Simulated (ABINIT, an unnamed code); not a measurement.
An input for ABINIT 10.8.3.22 (patched build) (BeSe (F-43m)):

```
acell 3*1.0 Angstrom
rprim 
  -0.000000000000 2.535000000000 2.535000000000
  2.535000000000 0.000000000000 2.535000000000
  2.535000000000 2.535000000000 -0.000000000000
ntypat 2
znucl 4 34
natom 2
typat 1 2
xred 
  0.000000000000 0.000000000000 0.000000000000
  0.250000000000 0.250000000000 0.250000000000
pp_dirpath "pseudos"
pseudos "Be.upf, Se.upf"
ecut 39
ngkpt 4 4 4
nshiftk 1
shiftk 0 0 0
kptopt 1
chksymbreak 0
istwfk *1
occopt 1
irdwfk 1
optdriver 3
nband 40
ecuteps 4.2
inclvkb 2
awtr 1
symchi 1
gwcalctyp 2
nfreqre 16
freqremax 40 eV
nfreqim 8
spmeth 1
nomegasf 120
indata_prefix "in"
outdata_prefix "out"
tmpdata_prefix "tmp"
```

The database entry behind the starting cell differs from later determinations by our own check (about 1.3 % short), so it need not match the best structure at ambient conditions.

```sh
abinit run.abi > log
```

Q: How long will it take on 1 MPI rank of Arm Neoverse V1, shared host, and how much memory?

It took 18 s; on shared hardware allow 9.1 s to 36 s. Peak host memory was 0.17 GiB.

[Paths, hosts, dates, memory and timing lines, banners, echoed tables and standing remarks are left out of the program output.]

[Logs are printed without paths, hosts, clocks, repeated set-up lines and the standing remarks that a program may print on its own settings, such as how far it seeks lower states.]

[Runs of the session that timed out or met a known fault of the program may be left out.]

[Hosts, paths, dates, database ids (printed as entryN), source tags and the programs' standing remarks are cut or masked in the printed files.]

[G0W0 gaps are taken among the corrected bands and points alone; a level outside them can change the order at an edge.]

[Where the unnamed code stands beside ABINIT at settings called matched, ABINIT's density can come from a denser mesh and the files from another edition; pairs whose starting gaps differed by over 0.03 eV were left out, so agreement reads better than it is.]
